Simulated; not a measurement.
# Monolayer NiC2S2N2: surface electronic structure, part 2 of 2

Aim: the bands that angle-resolved photoemission would see on monolayer NiC2S2N2, and the vacuum level.

DFT, PBE, plane-wave PAW, default files, scalar-relativistic.

So far. Step 2 (The crystal that the slab is cut from): This run is spin-polarised, with a net moment of 2.00 μB a cell.

## 4. Layer-resolved bands, DOS and potential (continued)

Broadened DOS, unweighted empty DOS against E, zero at the Fermi level; read off at these points:

```csv
E (eV),"broadened DOS, unweighted empty DOS (states/eV/cell)"
-0.93,7.6e-6
-0.72,2.0e-4
-0.42,0.0100
-0.23,0.0716
-0.03,0.310
0.07,0.539
0.28,1.16
0.57,1.79
0.68,1.82
0.78,1.79
0.97,1.58
1.27,0.905
1.48,0.430
1.77,0.0694
1.98,0.0121
2.27,0.0122
2.48,0.0827
2.67,0.381
2.98,1.81
3.17,3.33
3.48,5.08
3.67,5.61
3.88,5.82
3.98,5.80
4.17,5.43
```

Recipe: projected DOS times atomic cross section and asymmetry factor (linear light, 10° from the polarisation), occupied states only, Fermi edge at 20 K, a Lorentzian width of 0.05 eV growing by 0.05 eV per eV of binding energy, and a resolution of 0.6 eV. Each atom is damped by exp[−depth/(λ cos θ)], θ = 75° from the normal, λ from the universal curve. Curves are cut 10 eV under the photon energy, above any shell that the free atom's threshold puts out of reach, or at the lower edge of the window: 7 eV at 21.2 eV, 20.6 eV at 150 eV, 20.6 eV at 600 eV, 20.6 eV at 1486.7 eV and 20.6 eV at 5414.7 eV. A star in tables and legends marks shells that hold the states left over by the projection (0.9 % of the filled ones), a stand-in for orbitals that the files don't project on. Matrix elements of the solid and inelastic losses aren't modelled, nor non-dipole terms, which matter above 3 keV.

How the area divides among the shells (%):

```csv
shell,21.2 eV,150 eV,600 eV,1486.7 eV,5414.7 eV
S 3s,0.0,6.9,14.0,30.5,59.7
S 3p,25.5,15.8,15.3,13.9,6.3
C 2s,0.3,4.4,4.3,5.4,5.3
C 2p,28.1,2.9,0.5,0.2,0.1
N 2s,0.0,8.2,10.3,14.3,15.3
N 2p,42.2,8.3,1.9,0.9,0.2
Ni 4s,0.0,0.2,0.6,1.7,5.2
Ni 3d,3.9,53.4,52.9,32.8,7.7
```

Cross sections used, in Mb an electron:

```csv
shell,21.2 eV,150 eV,600 eV,1486.7 eV,5414.7 eV
S 3s,-,0.067,0.0063,9.8e-4,4.3e-5
S 3p,1.1,0.071,0.0034,2.5e-4,3.5e-6
C 2s,0.58,0.084,0.0035,3.1e-4,6.8e-6
C 2p,2.7,0.024,2.7e-4,9.8e-6,5.9e-8
N 2s,-,0.12,0.0060,5.8e-4,1.4e-5
N 2p,3.1,0.053,6.8e-4,2.8e-5,1.8e-7
Ni 4s,0.034,0.015,0.0019,3.6e-4,2.4e-5
Ni 3d,0.56,0.45,0.014,6.8e-4,4.5e-6
```

Regions along c: top from 10.3 to 14.5 Å, middle from 8.4 to 9.6 Å. The top region's edge passes close to a layer, so the weights are only a guide.

The largest force component on a free atom is 0.077 eV/Å. The relaxation held a dispersion term that this run leaves out, so the two needn't agree; the term doesn't enter the levels. At the Fermi level the DOS is 0.00 states/eV a cell, a small value.

## 5. Other settings

This step: DFT, PBE, plane-wave PAW, default files, scalar-relativistic; changed: scf.occupations.method = "tetrahedron".

Some settings are changed to see whether the read-outs move.

input.yaml reads:

```yaml
crystal:
  lattice:
    - [5.5563795281, -1.0e-10, 0.0]
    - [4.377881482, 3.4216234728, 0.0]
    - [0.0, 0.0, 17.989046587]
  atoms:
    - { symbol: S, position: [0.4003878328, 0.4003878325, 0.5847779882] }
    - { symbol: C, position: [0.5551324852, 0.5551324849, 0.5686959488] }
    - { symbol: "N", position: [0.6644441562, 0.664444156, 0.5550941405] }
    - { symbol: Ni, position: [0.8235434774, 0.8235434771, 0.5], spin: 1.0 }
    - { symbol: "N", position: [0.9826427986, 0.9826427983, 0.4449058595] }
    - { symbol: C, position: [0.0919544697, 0.0919544694, 0.4313040512] }
    - { symbol: S, position: [0.246699122, 0.2466991217, 0.4152220118] }
magnetization:
  spin_polarized: true
kpoints:
  mp_grid: { grid: [8, 8, 1] }
scf:
  occupations: { method: tetrahedron }
  n_extra_bands: 9
hamiltonian:
  xc: pbe
  pseudopotentials: { kind: paw }
output:
  forces: true
  write_potential: true
  volumetric_format: []
  dos:
    projected: true
    de: 0.05
    e_range: [-30, 12]
    method: { smearing: { sigma: 0.12, scheme: gaussian } }
```

Run with:

```sh
dft run input.yaml --threads 4 --pin off --max-ram 12288MiB --backend cpu --events-out ev --progress --plain --runs-dir out
```

The job ended after 7.5 s (4 threads of AMD EPYC 9R14 (Zen 4), shared host; peak memory 1 GiB; 26 s of CPU time).

This step gave:

| Item | Value |
| --- | --- |
| Fermi energy | -2.328 eV |
| magnetization | 2 μB |
| site moments | 0.07396, -0.004871, 0.05479, 1.308, 0.05479, -0.004871, 0.07396 μB |
| gap on the k-mesh | 0.6387 eV |
| zero of energy | valence-band maximum |
| ionisation potential, upper face | 5.605 eV |
| upper vacuum level less the lowest empty level (Kohn–Sham affinity) | 4.967 eV |
| ionisation potential, lower face | 5.605 eV |

Simulated valence spectra by photon energy, shown to 13 eV, since a deeper line would dwarf them at some energies; the 100 % can be that line's tail at the edge; this run's widths, added to any smearing of the DOS itself: Gaussian 0.1 eV, Lorentzian 0.2 eV plus 0.08 an eV of depth. Table of intensity by binding energy, zero at the valence-band maximum; values in % of the maximum within 13 eV:

```csv
binding energy (eV),21.2 eV,100 eV,250 eV,1486.7 eV,8047.8 eV
-1.0,2.38,2.67,2.45,2.93,2.11
-0.5,4.17,4.92,4.59,5.31,3.18
0.0,21.3,24.3,22.7,26.3,12.7
0.5,44.4,58.6,56.0,61.4,25.0
1.0,45.5,97.0,97.0,97.1,30.6
1.5,45.2,70.5,68.9,71.8,26.2
2.0,52.6,90.0,88.5,91.6,36.4
2.5,51.9,56.0,52.3,58.8,32.0
3.0,67.5,51.1,44.2,53.1,38.0
3.5,66.0,42.9,35.4,40.4,28.3
4.0,95.7,32.7,20.9,26.5,23.8
4.5,81.8,28.1,18.0,25.0,26.3
5.0,79.5,27.5,16.7,27.3,38.0
5.5,99.1,34.1,20.0,35.7,54.9
6.0,73.0,28.2,17.4,36.4,66.6
6.5,44.3,23.0,15.8,39.0,81.8
7.0,-,18.0,12.9,36.1,81.4
7.5,-,20.9,14.9,43.2,99.7
8.0,-,16.7,11.7,32.6,76.6
8.5,-,10.0,6.96,19.3,46.4
9.0,-,5.14,3.58,10.0,24.0
9.5,-,2.95,2.09,5.98,14.3
10.0,-,2.11,1.52,4.61,11.3
10.5,-,1.75,1.28,4.21,10.7
11.0,-,1.61,1.20,4.34,11.5
11.5,-,1.63,1.23,4.96,13.7
12.0,-,1.82,1.39,6.25,18.0
12.5,-,2.27,1.76,8.74,26.0
```

Spectra as before, but with a recipe of its own (widths, and in some runs the light), which changes peak heights and what is resolved: Gaussian 0.1 eV, Lorentzian 0.2 eV plus 0.08 times the binding energy, linear light, analyser at 0°, emission 30° from the normal, Fermi edge at 20 K; some photon energies differ too.

The free energy moves by 0.0 meV an atom against the base run.

## 6. What came out

* work function: 5.29 eV

In words: The Fermi level of monolayer NiC2S2N2 lies 5.29 eV below the vacuum. The scalar-relativistic gap is 0.14 eV wider than in the crystal as given, the usual direction, since the bands that disperse along the stacking narrow in few sheets; relaxation of the sheet may add to it. At 1486.7 eV the valence spectrum has its highest listed peaks within 13 eV at 1.4 eV (Ni 3d), 2.2 eV (Ni 3d), 6.7 eV (mixed, S 3s leading) and 7.8 eV (mixed, S 3s leading). The shell named is the one with most of the intensity, cross sections included, not always the one with most states there. In the main run, from 1486.7 eV towards hard X-rays the S 3s share grows by 29 points, as its cross section falls more slowly with photon energy than those of the shells it gains on. The state is magnetic, reached from one typed start. The in-plane lattice is the parent's, not this functional's own, and band edges are sensitive to such strain. Where the gap is narrow, the read-outs count from the Fermi level, which lies inside the gap. The metal moments are parallel here, while many such compounds order antiferromagnetically, which changes gaps and band edges.

[Logs are printed without paths, hosts, clocks, repeated set-up lines and the standing remarks that a program may print on its own settings, such as how far it seeks lower states.]

[Hosts, paths, dates, database ids (printed as entryN), source tags and the programs' standing remarks are cut or masked in the printed files.]

[Maps of the electrostatic potential energy from the program leave out the sawtooth potential of an applied field or a dipole correction, so their vacuum need not be flat; work functions include it.]
